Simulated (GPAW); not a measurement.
GaAs (F-43m), treated twice.

It takes space group F-43m (No. 216, cubic). Conventional cell: a = 5.654 Å, b = 5.654 Å, c = 5.654 Å, α = 90.00°, β = 90.00°, γ = 90.00°. Nearest to Ga lie 4 As at 2.45 Å. As has 4 Ga at 2.45 Å nearest. Farther neighbours are not listed.

```xyz
2
Lattice="0.0000 2.8269 2.8269 2.8269 0.0000 2.8269 2.8269 2.8269 0.0000" Properties=species:S:1:pos:R:3 pbc="T T T"
Ga    0.0000    0.0000    0.0000
As    1.4134    1.4134    1.4134
```

The cell and positions come from the Crystallography Open Database and are kept as given unless a step says otherwise.

The first (GPAW, G0W0 on PBE, PAW, 6×6×6 mesh, 237 bands, screening to 175 eV, Godby-Needs plasmon pole) moved the gap on the mesh from 0.59 eV to 1.72 eV.

What gap does the second give (GPAW, G0W0 with rALDA vertex on PBE, PAW, 6×6×6 mesh, 110 bands, screening to 105 eV, Godby-Needs plasmon pole)?

1.63 eV, that is −0.09 eV from the first. 

These stock PAW sets were not made for GW; the filled d or f shell of As and Ga lies in the frozen core, which bears on start and correction.

In the G0W0 with rALDA vertex run levels were corrected at 1 k point alone, so a gap called «on the mesh» is the least over those, and an edge elsewhere would be missed.

Measured cost of this study's runs, whether or not they are used above (GPAW, PBE, GaAs, 2 atoms, k-mesh 6×6×6, cutoff 450 eV), all on 8 MPI ranks of Arm Neoverse V2, shared host:

| run | bands | screening cutoff | frequencies | wall time |
| --- | --- | --- | --- | --- |
| states at fixed density | 247 | – | – | 5.4 s |
| GW | 237 | 175 eV | plasmon pole | 8.7 min |
| GW | 110 | 105 eV | plasmon pole | 65 s |

Each time is that of one step. Some steps read the files of earlier runs, which need not all be listed here.

[Paths, hosts, dates, memory and timing lines, banners, echoed tables and standing remarks are left out of the program output.]

[Logs are printed without paths, hosts, clocks, repeated set-up lines and the standing remarks that a program may print on its own settings, such as how far it seeks lower states.]

[Runs of the session that timed out or met a known fault of the program may be left out.]

[Hosts, paths, dates, database ids (printed as entryN), source tags and the programs' standing remarks are cut or masked in the printed files.]
